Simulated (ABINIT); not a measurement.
# Quasiparticle gap of AlPO4 (P2_1) in ABINIT, part 2 of 3

Aim: the G0W0 gap of AlPO4 (P2_1) on LDA, step by step.

ABINIT 10.8.3; LDA and many-body steps on it, plane waves. Known limits of the many-body steps: not at the basis limit; coarse k mesh.

So far. Step 2 (Ground state): The gap is direct, at Γ.

### 3. Bands along the symmetry lines

Level of this step: DFT, LDA, plane waves, norm-conserving pseudopotentials (ABINIT).

The cheap functional maps the bands first; the places of the edges decide which points the dearer methods must see.

The input, run.abi:

```
acell 3*1.0 Angstrom
rprim 
  4.981947676800 0.000000000000 0.000000000000
  0.000000000000 8.271286500000 0.000000000000
  -2.419651354900 0.000000000000 4.445200511600
ntypat 3
znucl 13 15 8
natom 12
typat 1 1 2 2 3 3 3 3 3 3 3 3
xred 
  0.420469880000 0.932133480000 0.654583590000
  0.579530120000 0.432133480000 0.345416410000
  0.252002900000 0.558387370000 0.689616280000
  0.747997100000 0.058387370000 0.310383720000
  0.434498390000 0.445845930000 0.596029410000
  0.565501610000 0.945845930000 0.403970590000
  0.912471040000 0.544283100000 0.470576670000
  0.087528960000 0.044283100000 0.529423330000
  0.350937910000 0.731688160000 0.690768960000
  0.649062090000 0.231688160000 0.309231040000
  0.691226500000 0.010961970000 0.997252920000
  0.308773500000 0.510961970000 0.002747080000
pp_dirpath "pseudos"
pseudos "Al.upf, P.upf, O.upf"
ecut 36
iscf -2
irdden 1
kptopt 0
nkpt 41
kpt 
  0.00000000 0.00000000 0.00000000
  0.00000000 0.12500000 0.00000000
  0.00000000 0.25000000 0.00000000
  0.00000000 0.37500000 0.00000000
  0.00000000 0.50000000 0.00000000
  0.00000000 0.50000000 0.12500000
  0.00000000 0.50000000 0.25000000
  0.00000000 0.50000000 0.37500000
  0.00000000 0.50000000 0.50000000
  0.00000000 0.37500000 0.50000000
  0.00000000 0.25000000 0.50000000
  0.00000000 0.12500000 0.50000000
  0.00000000 0.00000000 0.50000000
  0.00000000 0.00000000 0.37500000
  0.00000000 0.00000000 0.25000000
  0.00000000 0.00000000 0.12500000
  0.00000000 0.00000000 0.00000000
  -0.12500000 0.00000000 0.12500000
  -0.25000000 0.00000000 0.25000000
  -0.37500000 0.00000000 0.37500000
  -0.50000000 0.00000000 0.50000000
  -0.50000000 0.12500000 0.50000000
  -0.50000000 0.25000000 0.50000000
  -0.50000000 0.37500000 0.50000000
  -0.50000000 0.50000000 0.50000000
  -0.37500000 0.50000000 0.37500000
  -0.25000000 0.50000000 0.25000000
  -0.12500000 0.50000000 0.12500000
  0.00000000 0.50000000 0.00000000
  -0.12500000 0.50000000 0.00000000
  -0.25000000 0.50000000 0.00000000
  -0.37500000 0.50000000 0.00000000
  -0.50000000 0.50000000 0.00000000
  -0.50000000 0.37500000 0.00000000
  -0.50000000 0.25000000 0.00000000
  -0.50000000 0.12500000 0.00000000
  -0.50000000 0.00000000 0.00000000
  -0.37500000 0.00000000 0.00000000
  -0.25000000 0.00000000 0.00000000
  -0.12500000 0.00000000 0.00000000
  0.00000000 0.00000000 0.00000000
istwfk *1
nband 47
nbdbuf 10
tolwfr 1e-07
nstep 50
prtwf 0
prtvol 0
indata_prefix "in"
outdata_prefix "out"
tmpdata_prefix "tmp"
```

Started as:

```console
$ OMP_NUM_THREADS=1 mpirun -n 4 abinit run.abi > log
```

Numbers of over 12 decimals in the logs are rounded to 6 here.

Output:

```text
.Version 10.8.3 of ABINIT. v10.8.2 released Aug 2026.

 Symmetries : space group P2_1 (#  4); Bravais mP (primitive monocl.)
[... echo of the input left out ...]
== DATASET  1 ==================================================================
-   mpi_nproc: 4, omp_nthreads: 1 (-1 if OMP is not activated)

--- !DatasetInfo
iteration_state: {dtset: 1, }
dimensions: {natom: 12, nkpt: 41, mband: 47, nsppol: 1, nspinor: 1, nspden: 1, mpw: 12792, }
cutoff_energies: {ecut:  36.0, pawecutdg:  -1.0, }
electrons: {nelect:   6.40000000E+01, charge:   0.00000000E+00, occopt:   1.00000000E+00, tsmear:   1.00000000E-02, }

 Real(R)+Recip(G) space primitive vectors, cartesian coordinates (Bohr,Bohr^-1):
 R(1)=  9.4145167  0.0000000  0.0000000  G(1)=  0.1062189  0.0000000  0.0578180
 R(2)=  0.0000000 15.6304662  0.0000000  G(2)=  0.0000000  0.0639776  0.0000000
 R(3)= -4.5724784  0.0000000  8.4002115  G(3)=  0.0000000  0.0000000  0.1190446
 Unit cell volume ucvol=  1.2361187E+03 bohr^3
 Angles (23,13,12)=  9.00000000E+01  1.18560733E+02  9.00000000E+01 degrees

 getcut: wavevector=  0.0000  0.0000  0.0000  ngfft=  54  90  54
         ecut(hartree)=     36.000   => boxcut(ratio)=   2.09059

--- Pseudopotential description ------------------------------------------------
- Al Generated using ONCVPSP code by D. R. Hamann
- 13.00000   3.00000  180309                  znucl, zion, pspdat
12 -1012 2 -1 1854                            pspcod,pspxc,lmax,lloc,mmax
     nproj     2     2     2
  pspatm : epsatm=    0.57439143
         --- l  ekb(1:nproj) -->
             0    5.725870    0.726131
             1    6.190420    0.914022
             2   -4.229503   -0.925599
 pspatm: atomic psp has been read  and splines computed

- P Generated using ONCVPSP code by D. R. Hamann
- 15.00000   5.00000  180309                  znucl, zion, pspdat
12 -1012 2 -1 1298                            pspcod,pspxc,lmax,lloc,mmax
     nproj     2     2     2
  pspatm : epsatm=    7.03163270
         --- l  ekb(1:nproj) -->
[...]
pspatm: atomic psp has been read  and splines computed

- O Generated using ONCVPSP code by D. R. Hamann
-  8.00000   6.00000  201201                  znucl, zion, pspdat
12 -1012 2 -1 926                             pspcod,pspxc,lmax,lloc,mmax
     nproj     2     2     1
  pspatm : epsatm=    6.27558587
         --- l  ekb(1:nproj) -->
[...]
2   -1.033686
 pspatm: atomic psp has been read  and splines computed

--------------------------------------------------------------------------------

================================================================================
 prteigrs : about to open file out_EIG
 Non-SCF case, kpt    1 (  0.00000  0.00000  0.00000), residuals and eigenvalues=
  7.50E-08  5.93E-08  7.31E-08  6.70E-08  6.58E-08  7.97E-08  5.52E-08  6.05E-08
[...]
--- !ResultsGS
iteration_state: {dtset: 1, }
comment   : Summary of ground state results
lattice_vectors:
- [  9.4145167,   0.0000000,   0.0000000, ]
- [  0.0000000,  15.6304662,   0.0000000, ]
- [ -4.5724784,   0.0000000,   8.4002115, ]
lattice_lengths: [   9.41452,   15.63047,    9.56405, ]
lattice_angles: [ 90.000, 118.561,  90.000, ] # degrees, (23, 13, 12)
lattice_volume:   1.2361187E+03
convergence: {deltae:  0.000E+00, res2:  0.000E+00, residm:  9.995E-08, diffor:  0.000E+00, }
etotal    :  -1.51249568E+02
entropy   :   0.00000000E+00
fermie    :  -3.69475815E-02
cartesian_stress_tensor: null
pressure_GPa: null
xred      :
- [  4.2047E-01,   9.3213E-01,   6.5458E-01, Al]
- [  5.7953E-01,   4.3213E-01,   3.4542E-01, Al]
- [  2.5200E-01,   5.5839E-01,   6.8962E-01,  P]
- [  7.4800E-01,   5.8387E-02,   3.1038E-01,  P]
- [  4.3450E-01,   4.4585E-01,   5.9603E-01,  O]
- [  5.6550E-01,   9.4585E-01,   4.0397E-01,  O]
- [  9.1247E-01,   5.4428E-01,   4.7058E-01,  O]
[...]
- [  6.9123E-01,   1.0962E-02,   9.9725E-01,  O]
- [  3.0877E-01,   5.1096E-01,   2.7471E-03,  O]
cartesian_forces: null
force_length_stats: {min: null, max: null, mean: null, }

 Integrated electronic density in atomic spheres:
 ------------------------------------------------
 Atom  Sphere_radius  Integrated_density
[...]
================================================================================

 ----iterations are completed or convergence reached----

 Mean square residual over all n,k,spin=   60.995E-09; max=  99.954E-09
 reduced coordinates (array xred) for   12 atoms
[...]
0.691226500000      0.010961970000      0.997252920000
       0.308773500000      0.510961970000      0.002747080000

 cartesian coordinates (angstrom) at end:
    1      0.510895     7.709943     2.909755
    2      2.051401     3.574300     1.535445
    3     -0.413166     4.618582     3.065483
[...]
11      1.030650     0.090670     4.432989
   12      1.531646     4.226313     0.012211
 length scales=  1.889726125908  1.889726125908  1.889726125908 bohr
              =  1.000000000000  1.000000000000  1.000000000000 angstroms
 prteigrs : about to open file out_EIG
 Eigenvalues (hartree) for nkpt=  41  k points:
 kpt#   1, nband= 47, wtk=  1.00000, kpt=  0.0000  0.0000  0.0000 (reduced coord)
[...]
kpt#   2, nband= 47, wtk=  1.00000, kpt=  0.0000  0.1250  0.0000 (reduced coord)
[...]
kpt#   3, nband= 47, wtk=  1.00000, kpt=  0.0000  0.2500  0.0000 (reduced coord)
[...]
kpt#  40, nband= 47, wtk=  1.00000, kpt= -0.1250  0.0000  0.0000 (reduced coord)
[...]
0.34415    0.35386    0.37307    0.37618    0.38960    0.40008    0.42808
 kpt#  41, nband= 47, wtk=  1.00000, kpt=  0.0000  0.0000  0.0000 (reduced coord)
[...]
-0.10682   -0.10605   -0.07450   -0.05943   -0.05542   -0.04837   -0.04163   -0.03695
   0.16588    0.24903    0.26884    0.29074    0.29192    0.30806    0.32460    0.33789
   0.34663    0.35413    0.37761    0.38283    0.38920    0.40451    0.42863

== END DATASET(S) ==============================================================
================================================================================

 -outvars: echo values of variables after computation  --------
            nband          47
             nkpt          41
          spgroup           4
 [... the other variables as echoed above ...]

 Calculation completed.
```

Run time: 3.2 min. Hardware: 4 MPI ranks of Arm Neoverse V1, shared host; peak memory 0.74 GiB; 13 min of CPU time.

Numbers from this step:

| Quantity | Value |
| --- | --- |
| gap | 5.519 eV |
| k of the valence top | 0, 0, 0.125 |
| k of the conduction bottom | 0, 0, 0 |
| least direct gap | 5.519 eV |

The gap is 5.519 eV, −0.001 eV from the run before at this level.

The electronic bands at the labelled points (eV, zero at the top of the highest filled band):

```csv
point,band 29,band 30,band 31,band 32,band 33,band 34,band 35,band 36
Γ,-0.50,-0.31,-0.13,0.00,5.52,7.78,8.32,8.92
halfway,-0.53,-0.29,-0.18,-0.08,5.75,7.14,8.70,8.91
Z,-0.33,-0.33,-0.23,-0.23,6.35,6.35,8.84,8.84
halfway,-0.45,-0.45,-0.26,-0.26,6.96,6.96,8.90,8.90
D,-0.53,-0.53,-0.29,-0.29,7.97,7.97,8.50,8.50
halfway,-0.57,-0.54,-0.41,-0.09,7.84,7.93,8.61,8.72
B,-0.60,-0.56,-0.45,0.00,7.76,7.88,8.77,8.92
halfway,-0.60,-0.40,-0.26,0.00,6.25,8.33,8.47,8.99
Γ,-0.50,-0.31,-0.13,0.00,5.52,7.78,8.32,8.92
halfway,-0.49,-0.41,-0.20,-0.07,6.30,8.30,8.45,9.11
A,-0.54,-0.54,-0.46,-0.06,7.83,8.13,8.58,9.09
halfway,-0.55,-0.54,-0.43,-0.13,7.92,8.16,8.53,8.81
E,-0.54,-0.54,-0.31,-0.31,8.14,8.14,8.49,8.49
halfway,-0.42,-0.42,-0.25,-0.25,6.99,6.99,9.00,9.00
Z,-0.33,-0.33,-0.23,-0.23,6.35,6.35,8.84,8.84
halfway,-0.44,-0.44,-0.27,-0.27,6.98,6.98,8.98,8.98
C2,-0.47,-0.47,-0.39,-0.39,7.96,7.96,8.69,8.69
halfway,-0.55,-0.52,-0.35,-0.27,7.79,7.96,8.76,9.02
Y2,-0.59,-0.55,-0.33,-0.20,7.71,7.91,8.95,9.21
halfway,-0.51,-0.41,-0.18,-0.12,6.28,8.30,8.52,8.86
Γ,-0.50,-0.31,-0.13,0.00,5.52,7.78,8.32,8.92
```

### 4. Empty states on the mesh, 2×1×2 mesh, 348 bands

The sums over transitions need many empty states on a uniform mesh; this step solves for them.

The input, run.abi:

```
acell 3*1.0 Angstrom
rprim 
  4.981947676800 0.000000000000 0.000000000000
  0.000000000000 8.271286500000 0.000000000000
  -2.419651354900 0.000000000000 4.445200511600
ntypat 3
znucl 13 15 8
natom 12
typat 1 1 2 2 3 3 3 3 3 3 3 3
xred 
  0.420469880000 0.932133480000 0.654583590000
  0.579530120000 0.432133480000 0.345416410000
  0.252002900000 0.558387370000 0.689616280000
  0.747997100000 0.058387370000 0.310383720000
  0.434498390000 0.445845930000 0.596029410000
  0.565501610000 0.945845930000 0.403970590000
  0.912471040000 0.544283100000 0.470576670000
  0.087528960000 0.044283100000 0.529423330000
  0.350937910000 0.731688160000 0.690768960000
  0.649062090000 0.231688160000 0.309231040000
  0.691226500000 0.010961970000 0.997252920000
  0.308773500000 0.510961970000 0.002747080000
pp_dirpath "pseudos"
pseudos "Al.upf, P.upf, O.upf"
ecut 36
ngkpt 2 1 2
nshiftk 1
shiftk 0 0 0
kptopt 1
chksymbreak 0
iscf -2
irdden 1
istwfk *1
nband 348
nbdbuf 30
tolwfr 1e-09
nstep 60
prtvol 0
indata_prefix "in"
outdata_prefix "out"
tmpdata_prefix "tmp"
```

Output:

```text
.Version 10.8.3 of ABINIT. v10.8.2 released Aug 2026.

 Symmetries : space group P2_1 (#  4); Bravais mP (primitive monocl.)
[... echo of the input left out ...]
== DATASET  1 ==================================================================
-   mpi_nproc: 4, omp_nthreads: 1 (-1 if OMP is not activated)

--- !DatasetInfo
iteration_state: {dtset: 1, }
dimensions: {natom: 12, nkpt: 4, mband: 348, nsppol: 1, nspinor: 1, nspden: 1, mpw: 12766, }
cutoff_energies: {ecut:  36.0, pawecutdg:  -1.0, }
electrons: {nelect:   6.40000000E+01, charge:   0.00000000E+00, occopt:   1.00000000E+00, tsmear:   1.00000000E-02, }

 Real(R)+Recip(G) space primitive vectors, cartesian coordinates (Bohr,Bohr^-1):
 R(1)=  9.4145167  0.0000000  0.0000000  G(1)=  0.1062189  0.0000000  0.0578180
 R(2)=  0.0000000 15.6304662  0.0000000  G(2)=  0.0000000  0.0639776  0.0000000
 R(3)= -4.5724784  0.0000000  8.4002115  G(3)=  0.0000000  0.0000000  0.1190446
 Unit cell volume ucvol=  1.2361187E+03 bohr^3
 Angles (23,13,12)=  9.00000000E+01  1.18560733E+02  9.00000000E+01 degrees

 getcut: wavevector=  0.0000  0.0000  0.0000  ngfft=  54  90  54
         ecut(hartree)=     36.000   => boxcut(ratio)=   2.09059

--- Pseudopotential description ------------------------------------------------
- Al Generated using ONCVPSP code by D. R. Hamann
- 13.00000   3.00000  180309                  znucl, zion, pspdat
12 -1012 2 -1 1854                            pspcod,pspxc,lmax,lloc,mmax
     nproj     2     2     2
  pspatm : epsatm=    0.57439143
         --- l  ekb(1:nproj) -->
             0    5.725870    0.726131
             1    6.190420    0.914022
             2   -4.229503   -0.925599
 pspatm: atomic psp has been read  and splines computed

- P Generated using ONCVPSP code by D. R. Hamann
- 15.00000   5.00000  180309                  znucl, zion, pspdat
12 -1012 2 -1 1298                            pspcod,pspxc,lmax,lloc,mmax
     nproj     2     2     2
  pspatm : epsatm=    7.03163270
         --- l  ekb(1:nproj) -->
[...]
pspatm: atomic psp has been read  and splines computed

- O Generated using ONCVPSP code by D. R. Hamann
-  8.00000   6.00000  201201                  znucl, zion, pspdat
12 -1012 2 -1 926                             pspcod,pspxc,lmax,lloc,mmax
     nproj     2     2     1
  pspatm : epsatm=    6.27558587
         --- l  ekb(1:nproj) -->
[...]
2   -1.033686
 pspatm: atomic psp has been read  and splines computed

--------------------------------------------------------------------------------

================================================================================
 prteigrs : about to open file out_EIG
 Non-SCF case, kpt    1 (  0.00000  0.00000  0.00000), residuals and eigenvalues=
  2.02E-10  2.84E-10  2.61E-10  4.73E-10  2.41E-10  2.13E-10  1.88E-10  8.96E-10
[...]
4.31E-04  1.04E-03  7.94E-04  1.29E-03
 -7.7710E-01 -7.7092E-01 -6.8490E-01 -6.7283E-01 -6.7173E-01 -6.7165E-01
 -6.7064E-01 -6.7042E-01 -3.8065E-01 -3.4338E-01 -2.7682E-01 -2.5455E-01
 -2.5077E-01 -2.4574E-01 -2.4545E-01 -2.3776E-01 -1.4858E-01 -1.3885E-01
[...]
2.8364E+00  2.8470E+00  2.8557E+00  2.8621E+00  2.8625E+00  2.8712E+00
  2.8773E+00  2.8885E+00  2.8949E+00  2.8994E+00  2.9043E+00  2.9203E+00
 prteigrs : prtvol=0 or 1, do not print more k-points.

--- !ResultsGS
iteration_state: {dtset: 1, }
comment   : Summary of ground state results
lattice_vectors:
- [  9.4145167,   0.0000000,   0.0000000, ]
- [  0.0000000,  15.6304662,   0.0000000, ]
- [ -4.5724784,   0.0000000,   8.4002115, ]
lattice_lengths: [   9.41452,   15.63047,    9.56405, ]
lattice_angles: [ 90.000, 118.561,  90.000, ] # degrees, (23, 13, 12)
lattice_volume:   1.2361187E+03
convergence: {deltae:  0.000E+00, res2:  0.000E+00, residm:  9.972E-10, diffor:  0.000E+00, }
etotal    :  -1.51249568E+02
entropy   :   0.00000000E+00
fermie    :  -3.69475815E-02
cartesian_stress_tensor: null
pressure_GPa: null
xred      :
- [  4.2047E-01,   9.3213E-01,   6.5458E-01, Al]
- [  5.7953E-01,   4.3213E-01,   3.4542E-01, Al]
- [  2.5200E-01,   5.5839E-01,   6.8962E-01,  P]
- [  7.4800E-01,   5.8387E-02,   3.1038E-01,  P]
- [  4.3450E-01,   4.4585E-01,   5.9603E-01,  O]
- [  5.6550E-01,   9.4585E-01,   4.0397E-01,  O]
- [  9.1247E-01,   5.4428E-01,   4.7058E-01,  O]
[...]
- [  6.9123E-01,   1.0962E-02,   9.9725E-01,  O]
- [  3.0877E-01,   5.1096E-01,   2.7471E-03,  O]
cartesian_forces: null
force_length_stats: {min: null, max: null, mean: null, }

 Integrated electronic density in atomic spheres:
 ------------------------------------------------
 Atom  Sphere_radius  Integrated_density
[...]
================================================================================

 ----iterations are completed or convergence reached----

 Mean square residual over all n,k,spin=   45.710E-11; max=  99.724E-11
 reduced coordinates (array xred) for   12 atoms
[...]
0.691226500000      0.010961970000      0.997252920000
       0.308773500000      0.510961970000      0.002747080000

 cartesian coordinates (angstrom) at end:
    1      0.510895     7.709943     2.909755
    2      2.051401     3.574300     1.535445
[...]
12      1.531646     4.226313     0.012211
 length scales=  1.889726125908  1.889726125908  1.889726125908 bohr
              =  1.000000000000  1.000000000000  1.000000000000 angstroms
 prteigrs : about to open file out_EIG
 Eigenvalues (hartree) for nkpt=   4  k points:
 kpt#   1, nband=348, wtk=  0.25000, kpt=  0.0000  0.0000  0.0000 (reduced coord)
[...]
2.77143    2.78147    2.79201    2.80370    2.80498    2.81698    2.82787    2.83327
   2.83645    2.84699    2.85575    2.86209    2.86245    2.87117    2.87733    2.88854
   2.89486    2.89942    2.90427    2.92026
 prteigrs : prtvol=0 or 1, do not print more k-points.

== END DATASET(S) ==============================================================
================================================================================

 -outvars: echo values of variables after computation  --------
            nband         348
             nkpt           4
          spgroup           4
 [... the other variables as echoed above ...]

 Calculation completed.
```

Run time: 5.6 min. Hardware: 4 MPI ranks; peak memory 0.69 GiB; 22 min of CPU time.

This step gave:

```yaml
gap: 5.519 eV
k_of_the_valence_top: 0, 0, 0
k_of_the_conduction_bottom: 0, 0, 0
least_direct_gap: 5.519 eV
k_points_computed: 4
lowest_point_of_the_top_converged_band_above_the_valence_top: 74.3804 eV
```

On this mesh the gap is 5.519 eV.

(Part 2 of 3 ends here.)

[Paths, hosts, dates, memory and timing lines, banners, echoed tables and standing remarks are left out of the program output.]

[Logs are printed without paths, hosts, clocks, repeated set-up lines and the standing remarks that a program may print on its own settings, such as how far it seeks lower states.]

[Runs of the session that timed out or met a known fault of the program may be left out.]

[Hosts, paths, dates, database ids (printed as entryN), source tags and the programs' standing remarks are cut or masked in the printed files.]

[G0W0 gaps are taken among the corrected bands and points alone; a level outside them can change the order at an edge.]

[Where the unnamed code stands beside ABINIT at settings called matched, ABINIT's density can come from a denser mesh and the files from another edition; pairs whose starting gaps differed by over 0.03 eV were left out, so agreement reads better than it is.]
